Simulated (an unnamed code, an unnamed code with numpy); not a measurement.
# BeSe: band edges against volume, part 3 of 3

Wanted: the band edges of BeSe over a range of volumes. The cell was relaxed beforehand at this level; its volume lies 0.7 % over that of the starting entry.

unnamed code; DFT LDA, scalar-relativistic, plane waves, PAW.

So far, gap on the ground-state mesh (eV): step 2 (tighter thresholds) 2.40; step 5 (curvature at the band edges, V/V0 1.06) 2.52; step 8 (effective masses, V/V0 1.03) 2.46; step 11 (curvature at the band edges, V/V0 0.97) 2.33; step 14 (effective masses, V/V0 0.94) 2.26.

The database entry behind the starting cell differs from later determinations by our own check (about 1.3 % short), so it need not match the best structure at ambient conditions.

## Step 16: Band mesh and path, band mesh 16×16×16, V/V0 0.9

Contents of input.yaml:

```yaml
crystal:
  lattice:
    - [0.0, 2.4530500087, 2.4530500087]
    - [2.4530500087, 0.0, 2.4530500087]
    - [2.4530500087, 2.4530500087, 0.0]
  atoms:
    - { symbol: Be, position: [0.0, 0.0, 0.0] }
    - { symbol: Se, position: [0.75, 0.75, 0.75] }
kpoints:
  mp_grid: { grid: [10, 10, 10] }
  band_path:
    path:
      - [[0.0, 0.0, 0.0], [-0.5, -0.5, 0.0], [-0.375, -0.375, 0.25]]
      - [[-0.375, 0.0, 0.375], [0.0, 0.0, 0.0], [0.0, 0.0, 0.5], [-0.5, -0.25, 0.25], [-0.5, -0.5, 0.0]]
    npoints: 8
hamiltonian:
  xc: lda
scf:
  occupations: { method: gaussian, width: 0.01 }
  n_extra_bands: 8
output:
  eigenvalues: true
  boltztrap: { nscf_kmesh: [16, 16, 16] }
checkpoint:
  read: start.run
  write: ck
  compress: false
  write_wavefunctions: false
  write_every: 100000
```

Launch:

```console
$ dft run input.yaml --threads 4 --pin off --max-ram 8192MiB --backend cpu --events-out ev --progress --plain --runs-dir out
```

Numbers of over 12 decimals in the logs are rounded to 6 here.

What it wrote:

```text
[...]
Crystal: 2 atoms, lattice volume = 29.522 Å³
Basis set: ecut = 420 eV, 561 PW (Γ)
Bands: 17, of which v1, the nominal top of the filled ones, is band 9 counted from 1 (8 counted from 0)
Symmetry: 24 space group operations
[...]
k-points: 47 of 1000 (time reversal used)
[...]
--- Band table (eV; the first three rows and the last of 47) ---
  k-point 0: bands = [... 5 lower, -6.1196, 8.7209, 8.7209, 8.7209, 13.6306, 13.6306, 13.6306, 13.9860, ... 4 higher]
  k-point 1: bands = [... 5 lower, -5.9995, 7.6631, 8.5402, 8.5402, 13.5848, 13.9170, 13.9170, 15.1291, ... 4 higher]
  k-point 2: bands = [... 5 lower, -5.6558, 5.7347, 8.1473, 8.1473, 13.5624, 14.4719, 14.4719, 17.0704, ... 4 higher]
  k-point 46: bands = [... 5 lower, -3.7606, 3.5257, 4.3462, 4.7278, 14.0018, 15.3298, 17.2275, 18.3022, ... 4 higher]
[key lines of the parts left out:]
SCF converged after 2 iterations
Free energy (F): -5473.034517 eV
Fermi energy:    9.795076 eV
```

Wall time 1.5 s (4 threads of Arm Neoverse V2, shared host); peak memory 0.3 GiB; 5 s of CPU time.

The electronic bands at the labelled points (eV, zero at the Fermi level of the run; v1 is the highest filled band, c1 the lowest empty one):

| point | v3 | v2 | v1 | c1 | c2 | c3 | c4 |
| --- | --- | --- | --- | --- | --- | --- | --- |
| Γ | -1.07 | -1.07 | -1.07 | 3.84 | 3.84 | 3.84 | 4.19 |
| halfway | -4.33 | -3.10 | -3.10 | 2.47 | 4.80 | 7.38 | 7.38 |
| X | -6.92 | -4.29 | -4.29 | 1.07 | 2.99 | 11.69 | 11.69 |
| halfway | -6.79 | -4.94 | -4.16 | 1.66 | 3.69 | 10.89 | 11.11 |
| U | -6.40 | -5.96 | -3.77 | 2.41 | 5.91 | 9.28 | 9.88 |
| jump to K | -6.40 | -5.96 | -3.77 | 2.41 | 5.91 | 9.28 | 9.88 |
| halfway | -5.26 | -3.74 | -1.84 | 4.49 | 5.17 | 5.79 | 7.32 |
| Γ | -1.07 | -1.07 | -1.07 | 3.84 | 3.84 | 3.84 | 4.19 |
| halfway | -5.02 | -1.85 | -1.85 | 3.75 | 4.87 | 4.87 | 8.10 |
| L | -7.77 | -2.38 | -2.38 | 3.71 | 4.84 | 4.84 | 9.06 |
| halfway | -7.19 | -4.44 | -3.37 | 4.28 | 4.93 | 7.87 | 9.24 |
| W | -6.04 | -5.72 | -5.13 | 5.11 | 6.19 | 6.42 | 7.77 |
| halfway | -6.66 | -4.85 | -4.76 | 2.48 | 4.12 | 9.67 | 10.27 |
| X | -6.92 | -4.29 | -4.29 | 1.07 | 2.99 | 11.69 | 11.69 |

The electronic bands as a text plot (rows in eV, shown from -7.8 to 4.2 only):

```
    3.9 |++     ++      +     ++   ++++++++++++++++++       ++
    3.4 | +++     +    +    ++                                ++
    2.9 |    +     ++++    +                                    +
    2.4 |     ++         ++                                  +
    1.9 |       ++      +                                     +
    1.5 |         +   ++                                       +
    1.0 |          +++                                          +
    0.5 |
    0.0 |
   -0.5 |
   -1.0 |*                         ******
   -1.5 | *                      **  *  ****
   -2.0 |  **                   *  **       ****
   -2.5 |    *                **         **     *****
   -3.0 |     **            **   ****               **
   -3.5 |    *  **        **    *                    **
   -4.0 |         *** ****       **        *           *
   -4.5 |     **     **       **                      * *    ****
   -5.0 |              **       *           *          * *****
   -5.5 |       **       *  **                          *****
   -6.0 |         *       **  **             **          ***
   -6.5 |          **   ******                          *   ***
   -7.0 |            ***                       *      **       **
   -7.5 |                                       ******
         Γ           X  U|K            Γ         L        W     X
```

The path shows an indirect gap of 2.15 eV (valence top at Γ, conduction bottom at X). The least direct gap is 4.91 eV.

## Step 17: Curvature at the band edges, V/V0 0.9

input.yaml, the sections that differ from step 16:

```yaml
kpoints:
  mp_grid: { grid: [10, 10, 10] }
output:
  eigenvalues: true
  eigenstates:
    kpoints:
      - [0.0, -0.5, -0.5]
      - [0.0, -0.49687668, -0.49687668]
      - [0.00312332, -0.5, -0.49687668]
      - [0.00312332, -0.49687668, -0.5]
      - [0.002208521, -0.497791479, -0.495582958]
      - [-0.002208521, -0.497791479, -0.5]
      - [0.002208521, -0.495582958, -0.497791479]
      - [-0.002208521, -0.5, -0.497791479]
      [... 98 more points cut here ...]
# crystal, hamiltonian, scf, checkpoint: as in step 16
```

What it wrote:

```text
[...]
Crystal: 2 atoms, lattice volume = 29.522 Å³
Basis set: ecut = 420 eV, 561 PW (Γ)
Bands: 17, of which v1, the nominal top of the filled ones, is band 9 counted from 1 (8 counted from 0)
Symmetry: 24 space group operations
[...]
k-points: 47 of 1000 (time reversal used)
[...]
--- Band table (eV; the first three rows and the last of 47) ---
  k-point 0: bands = [... 5 lower, -6.1196, 8.7209, 8.7209, 8.7209, 13.6306, 13.6306, 13.6306, 13.9860, ... 4 higher]
  k-point 1: bands = [... 5 lower, -5.9995, 7.6631, 8.5402, 8.5402, 13.5848, 13.9170, 13.9170, 15.1291, ... 4 higher]
  k-point 2: bands = [... 5 lower, -5.6558, 5.7347, 8.1473, 8.1473, 13.5624, 14.4719, 14.4719, 17.0704, ... 4 higher]
  k-point 46: bands = [... 5 lower, -3.7606, 3.5257, 4.3462, 4.7278, 14.0018, 15.3298, 17.2275, 18.3022, ... 4 higher]
[key lines of the parts left out:]
SCF converged after 2 iterations
Free energy (F): -5473.034517 eV
Fermi energy:    9.795076 eV
```

The job ended after 1.1 s (4 threads; peak memory 0.3 GiB; 3.7 s of CPU time).

At V/V0 = 0.9 the gap is 2.15 eV, from Γ to X, against 2.26 eV (Γ to X) at 0.94.

## Step 18: Another volume, V/V0 0.85

The next volume of the series.

The cell differs from the one that the last finished run ended in (a 3.469 → 3.404 Å, b 3.469 → 3.404 Å, c 3.469 → 3.404 Å).

Contents of input.yaml:

```yaml
crystal:
  lattice:
    - [0.0, 2.4067549519, 2.4067549519]
    - [2.4067549519, 0.0, 2.4067549519]
    - [2.4067549519, 2.4067549519, 0.0]
  atoms:
    - { symbol: Be, position: [0.0, 0.0, 0.0] }
    - { symbol: Se, position: [0.75, 0.75, 0.75] }
kpoints:
  mp_grid: { grid: [10, 10, 10] }
hamiltonian:
  xc: lda
scf:
  occupations: { method: gaussian, width: 0.02 }
output:
  forces: true
  stress: true
  eigenvalues: true
```

What it wrote:

```text
[...]
Crystal: 2 atoms, lattice volume = 27.882 Å³
Basis set: ecut = 420 eV, 537 PW (Γ)
Bands: 13, of which v1, the nominal top of the filled ones, is band 9 counted from 1 (8 counted from 0)
Symmetry: 24 space group operations
[...]
k-points: 47 of 1000 (time reversal used)
[...]
--- Band table (eV; the first three rows and the last of 47) ---
  k-point 0: bands = [... 5 lower, -5.6906, 9.6072, 9.6072, 9.6072, 14.4770, 14.4770, 14.4770, 15.3528]
  k-point 1: bands = [... 5 lower, -5.5612, 8.4876, 9.4075, 9.4075, 14.5641, 14.7877, 14.7877, 16.4331]
  k-point 2: bands = [... 5 lower, -5.1895, 6.4466, 8.9794, 8.9794, 14.6027, 15.3782, 15.3782, 18.3945]
  k-point 46: bands = [... 5 lower, -3.0835, 4.0997, 4.9164, 5.2844, 14.9142, 16.2234, 18.3485, 19.4904]
[key lines of the parts left out:]
SCF converged after 6 iterations
Free energy (F): -5472.885098 eV
Fermi energy:    10.602681 eV
P = ⅓ Tr σ = 18.6790 GPa (186.790 kbar)
```

It took 0.46 s on 4 threads; peak memory 0.29 GiB.

The run ends at a pressure of 18.68 GPa.

## Step 19: Bands over the whole zone, band mesh 18×18×18, V/V0 0.85

input.yaml, the sections that differ from step 18:

```yaml
kpoints:
  mp_grid: { grid: [10, 10, 10] }
  band_path:
    path:
      - [[0.0, 0.0, 0.0], [-0.5, -0.5, 0.0], [-0.375, -0.375, 0.25]]
      - [[-0.375, 0.0, 0.375], [0.0, 0.0, 0.0], [0.0, 0.0, 0.5], [-0.5, -0.25, 0.25], [-0.5, -0.5, 0.0]]
    npoints: 8
scf:
  occupations: { method: gaussian, width: 0.01 }
  n_extra_bands: 8
output:
  eigenvalues: true
  boltztrap: { nscf_kmesh: [18, 18, 18] }
checkpoint:
  read: start.run
  write: ck
  compress: false
  write_wavefunctions: false
  write_every: 100000
# crystal, hamiltonian: as in step 18
```

What it wrote:

```text
[...]
Crystal: 2 atoms, lattice volume = 27.882 Å³
Basis set: ecut = 420 eV, 537 PW (Γ)
Bands: 17, of which v1, the nominal top of the filled ones, is band 9 counted from 1 (8 counted from 0)
Symmetry: 24 space group operations
[...]
k-points: 47 of 1000 (time reversal used)
[...]
--- Band table (eV; the first three rows and the last of 47) ---
  k-point 0: bands = [... 5 lower, -5.6905, 9.6072, 9.6072, 9.6072, 14.4770, 14.4770, 14.4770, 15.3528, ... 4 higher]
  k-point 1: bands = [... 5 lower, -5.5612, 8.4876, 9.4075, 9.4075, 14.5641, 14.7877, 14.7877, 16.4331, ... 4 higher]
  k-point 2: bands = [... 5 lower, -5.1895, 6.4466, 8.9794, 8.9794, 14.6027, 15.3782, 15.3782, 18.3945, ... 4 higher]
  k-point 46: bands = [... 5 lower, -3.0835, 4.0998, 4.9165, 5.2844, 14.9142, 16.2234, 18.3485, 19.4904, ... 4 higher]
[key lines of the parts left out:]
SCF converged after 2 iterations
Free energy (F): -5472.885098 eV
Fermi energy:    10.602689 eV
```

Elapsed: 1.7 s, on 4 threads; peak memory 0.29 GiB.

## Step 20: Curvature at the band edges, V/V0 0.85

input.yaml, the sections that differ from step 19:

```yaml
kpoints:
  mp_grid: { grid: [10, 10, 10] }
output:
  eigenvalues: true
  eigenstates:
    kpoints:
      - [0.0, -0.5, -0.5]
      - [0.0, -0.496935624, -0.496935624]
      - [0.003064376, -0.5, -0.496935624]
      - [0.003064376, -0.496935624, -0.5]
      - [0.002166841, -0.497833159, -0.495666318]
      - [-0.002166841, -0.497833159, -0.5]
      - [0.002166841, -0.495666318, -0.497833159]
      - [-0.002166841, -0.5, -0.497833159]
      [... 98 more points cut here ...]
# crystal, hamiltonian, scf, checkpoint: as in step 19
```

What it wrote:

```text
[...]
Crystal: 2 atoms, lattice volume = 27.882 Å³
Basis set: ecut = 420 eV, 537 PW (Γ)
Bands: 17, of which v1, the nominal top of the filled ones, is band 9 counted from 1 (8 counted from 0)
Symmetry: 24 space group operations
[...]
k-points: 47 of 1000 (time reversal used)
[...]
--- Band table (eV; the first three rows and the last of 47) ---
  k-point 0: bands = [... 5 lower, -5.6905, 9.6072, 9.6072, 9.6072, 14.4770, 14.4770, 14.4770, 15.3528, ... 4 higher]
  k-point 1: bands = [... 5 lower, -5.5612, 8.4876, 9.4075, 9.4075, 14.5641, 14.7877, 14.7877, 16.4331, ... 4 higher]
  k-point 2: bands = [... 5 lower, -5.1895, 6.4466, 8.9794, 8.9794, 14.6027, 15.3782, 15.3782, 18.3945, ... 4 higher]
  k-point 46: bands = [... 5 lower, -3.0835, 4.0998, 4.9165, 5.2844, 14.9142, 16.2234, 18.3485, 19.4904, ... 4 higher]
[key lines of the parts left out:]
SCF converged after 2 iterations
Free energy (F): -5472.885098 eV
Fermi energy:    10.602689 eV
```

Elapsed: 1.1 s, on 4 threads; peak memory 0.29 GiB; 3.6 s of CPU time.

Principal masses from central differences at 0.008 and 0.03 1/Å; none where several bands meet, where no mass tensor could be fitted or where the gap at the point is too small for a parabola. Band extrema:

| band | point | k1 | k2 | k3 | valleys in the zone | degeneracy | E - E_VBM (eV) | direct gap there (eV) | m1 (m_e) | m2 (m_e) | m3 (m_e) | DOS mass of one valley (m_e) | conductivity mass (m_e) | non-parabolicity (1/eV) |
| --- | --- | --- | --- | --- | --- | --- | --- | --- | --- | --- | --- | --- | --- | --- |
| conduction | X | 0 | -0.5 | -0.5 | 3 | 1 | 1.991 | 5.453 | 0.234 | 0.234 | 0.778 | 0.35 | 0.306 | - |
| valence | Γ | 0 | 0 | 0 | 1 | 3 | 0 | 4.87 | - | - | - | - | - | - |

At V/V0 = 0.85 the gap is 1.99 eV, from Γ to X, against 2.15 eV (Γ to X) at 0.9.

## Step 21: The series

This step: DFT LDA, scalar-relativistic, plane waves, PAW (unnamed code with numpy post-processing).

Series, by row:

| V/V0 | pressure (GPa) | gap (eV) | VBM | CBM | electron conductivity mass (m_e) | hole conductivity mass (m_e) |
| --- | --- | --- | --- | --- | --- | --- |
| 1.06 | -4.37 | 2.522 | Γ | X | 0.346 | 0.563 |
| 1.03 | -2.34 | 2.465 | Γ | X | 0.34 | 0.546 |
| 0.97 | 2.71 | 2.334 | Γ | X | 0.329 | 0.512 |
| 0.94 | 5.86 | 2.259 | Γ | X | 0.323 | 0.496 |
| 0.9 | 10.85 | 2.148 | Γ | X | 0.315 | 0.472 |
| 0.85 | 18.68 | 1.991 | Γ | X | 0.306 | 0.426 |

The gap by pressure:

| pressure (GPa) | gap (eV) |
| --- | --- |
| -4.37 | 2.52 |
| -2.34 | 2.46 |
| 2.71 | 2.33 |
| 5.86 | 2.26 |
| 10.85 | 2.15 |
| 18.68 | 1.99 |

## Step 22: Results

```yaml
v_v0_first_and_last: 1.06 and 0.85
pressure_gpa_first_and_last: -4.37 and 18.68
gap_ev_first_and_last: 2.522 and 1.991
electron_conductivity_mass_m_e_first_and_last: 0.346 and 0.306
hole_conductivity_mass_m_e_first_and_last: 0.563 and 0.426
```

**Reading.** A parabola through the 4 points from -4.4 to 5.9 GPa with the conduction minimum at X gives a gap of 2.40 eV and a slope of -26 meV/GPa at zero pressure. The gap narrows with pressure over the whole range. A real crystal may change phase within this range. Semilocal functionals usually give gaps that are too small, and light masses that are too light along with them. Spin–orbit coupling is left out, which can shift and split bands of the heavier elements.

[Launcher and loader lines and one remark on files are left out of these logs.]

[Logs are printed without paths, hosts, clocks, repeated set-up lines and the standing remarks that a program may print on its own settings, such as how far it seeks lower states.]

[Hosts, paths, dates, database ids (printed as entryN), source tags and the programs' standing remarks are cut or masked in the printed files.]
